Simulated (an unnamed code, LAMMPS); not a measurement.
## Li+ BF4- in gamma-butyrolactone and acetonitrile and diethyl carbonate at 540 K (102 atoms): a reference run and its variants

Density of this cell: 0.911 g/cm³. The cell holds 102 atoms: 30 C, 12 O, 50 H, 4 N, 1 B, 4 F and 1 Li. Its edges and angles: a = 11.111 Å, b = 11.111 Å, c = 11.111 Å, α = 90.0°, β = 90.0°, γ = 90.0°. 3 gamma-butyrolactone, 4 acetonitrile, 2 diethyl carbonate, 1 Li+, 1 BF4- placed at random, at 0.911 g/cm³; overlaps pushed apart, then 10 ps at 590 K with stiff harmonic cages for PF6 and BF4 with UFF radii; Joung-Cheatham ions (J. Phys. Chem. B 112, 9020 (2008)); MMFF94 bonds, angles, torsions, charges and radii (Halgren, J. Comput. Chem. 17, 490 (1996)) in harmonic and 12-6 forms; charges of ions scaled by 0.8. Snapshot after 30 ps at 540 K and fixed volume.

Geometry: as built.

Reference run: Kohn-Sham DFT, PBE+D3(BJ), PAW (set soft_2), plane waves (unnamed code), cutoff 420 eV, Γ point, gaussian smearing of 0.05 eV.

```
r.m.s. force component                           : 1.283 eV/Å
pressure                                         : 0.8609 GPa
gap (highest filled to lowest empty level) : 4.024 eV
SCF cycles                                       : 11
time                                             : 13 s on 4 threads of Arm Neoverse V2, shared host
```

Q: Estimate how much each variant changes the results, and its time and memory.
- cutoff 300 eV
- support functions low
- functional r2SCAN+D3(BJ) (500 eV)
- k-mesh 2×2×2
- functional HSE06+D3(BJ)
- charge +1 (smearing 0.025 eV, spin polarised)
- dispersion D4
- support functions medium
- repeat of the reference

Each row is set against the plane-wave reference (Kohn-Sham DFT, PBE+D3(BJ), PAW (set soft_2), plane waves; r.m.s. force component 1.28 eV/Å). Energies are set beside the reference only for runs with its functional, potentials and electron count. The program adds a Pulay correction for the finite basis to its stress, so pressure follows the cutoff otherwise than in a code without one. Times are for 4 threads of Arm Neoverse V2, shared host. The reference's time includes grids, which some other runs skip.

```
                                          run  Δ force, r.m.s. (meV/Å)  share of r.m.s. force (%)  Δ energy (meV/atom)  Δ pressure (GPa)  Δ gap (eV)  cycles     time  host memory (GiB)
                                    reference                        -                          -                    -                 -           -      11     13 s                1.4
                                cutoff 300 eV                     87.8                       6.84                  141             0.666      0.0168      11    7.6 s               0.99
                        support functions low                     6.09                      0.474                -4.20           -0.0247     -4.0e-4      15  2.4 min                3.6
            functional r2SCAN+D3(BJ) (500 eV)                      225                       17.5                    -             -1.50       0.533      11     44 s                4.0
                                 k-mesh 2×2×2                     1.20                     0.0936                0.062           -0.0011     -0.0033      11     99 s                6.4
                      functional HSE06+D3(BJ)                      354                       27.6                    -             -2.13        1.87      20  2.3 min                2.9
charge +1 (smearing 0.025 eV, spin polarised)                      136                       10.6                    -                 -           -      36     46 s                2.2
                                dispersion D4                     4.48                      0.349                    -            0.0257           0      11     13 s                1.4
                     support functions medium                     5.98                      0.466                -4.20           -0.0248     -2.0e-4      17  2.8 min                3.9
                      repeat of the reference                        0                          0                    0                 0           0      11     12 s                1.4
```

Among the changes of functional, dispersion, potentials or spin set against this reference, functional HSE06+D3(BJ) moves the forces most, by 354 meV/Å r.m.s. (28 %). Among numerical settings the force difference runs from 1.2 meV/Å (k-mesh 2×2×2) to 88 meV/Å (cutoff 300 eV). At 102 atoms the fastest of the runs at a preset level, support functions low, takes roughly 11 times the time of plane waves (whose run also made extra analyses, so the like-for-like ratio is larger), in 15 SCF cycles against 11. Differences between support functions and plane waves include what basis error the plane-wave run still has. The gap changes by +1.87 eV with HSE06 (besides, the parameters of the dispersion term change with the functional). 

[Logs are printed without paths, hosts, clocks, repeated set-up lines and the standing remarks that a program may print on its own settings, such as how far it seeks lower states.]

[Hosts, paths, dates, database ids (printed as entryN), source tags and the programs' standing remarks are cut or masked in the printed files.]

[The MMFF94 radii named for the starting cell were scaled by 0.96; in molecules described by MMFF94, hydrogen bound to N, O or S took a small fixed 12-6 site in their place.]
